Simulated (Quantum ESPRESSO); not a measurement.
## CaF2 (Fluorite): pressure against volume, fitted and tested on a withheld row

System: CaF2 (Fluorite), 1 Ca and 2 F in the cell, space group Fm-3m. From the study “CaF2 (Fluorite): a worked LO-TO splitting”.

Method: DFT PBE, scalar-relativistic, plane waves, GBRV ultrasoft pseudopotentials (Quantum ESPRESSO 7.5). Settings shared by all rows: cutoff 55 Ry, 8×8×8 k-mesh, fixed occupations, SCF threshold 1.00e-12 Ry.

Each row is one run; the cell is scaled evenly and the fractional positions agree within 0.0002.

Results; the value marked ? is withheld (times on 4 MPI ranks of Arm Neoverse V2, shared host):

```
volume (Å³/atom)  pressure (GPa)   time
          13.099           5.517  6.5 s
          13.518           2.528  6.5 s
          13.936               ?  6.8 s
          14.354          -2.157  7.3 s
          14.772          -3.982    7 s
```

Q: What pressure should the row at volume = 13.936 Å³/atom hold? Fit a suitable law to the other rows.

**Law.** The bulk modulus is B = −dP/d ln V, and it changes with volume, so the pressure is fitted as a parabola in u = ln(V/13.936). In symbols, P = c0 + c1 u + c2 u², with pressure in GPa.

**Fit.** Least squares on 4 rows gives c0 = -0.0072222, c1 = -78.2922 and c2 = 174.525.

```
volume (Å³/atom)          u  computed      fit  computed − fit
          13.099   -0.06194     5.517   5.5117          0.0053
          13.518  -0.030453     2.528   2.5389         -0.0109
          14.354   0.029553    -2.157  -2.1686          0.0116
          14.772   0.058258    -3.982  -3.9760         -0.0060
```

At V = 13.936, where u = 0, the slope gives B = −dP/d ln V = 78.3 GPa. The fit crosses zero pressure at u = -9.2e-5, V = 13.93 Å³/atom.

**Prediction.** At volume = 13.936 Å³/atom, u = 0, so the law predicts -0.0072 GPa. The computed value is -0.007 GPa, within one unit of its last digit of the prediction. The row lies between fitted rows, so this is an interpolation.

[Host names and launcher messages were left out of these logs when they were recorded.]

[Logs are printed without paths, hosts, clocks, repeated set-up lines and the standing remarks that a program may print on its own settings, such as how far it seeks lower states.]

[Hosts, paths, dates, database ids (printed as entryN), source tags and the programs' standing remarks are cut or masked in the printed files.]
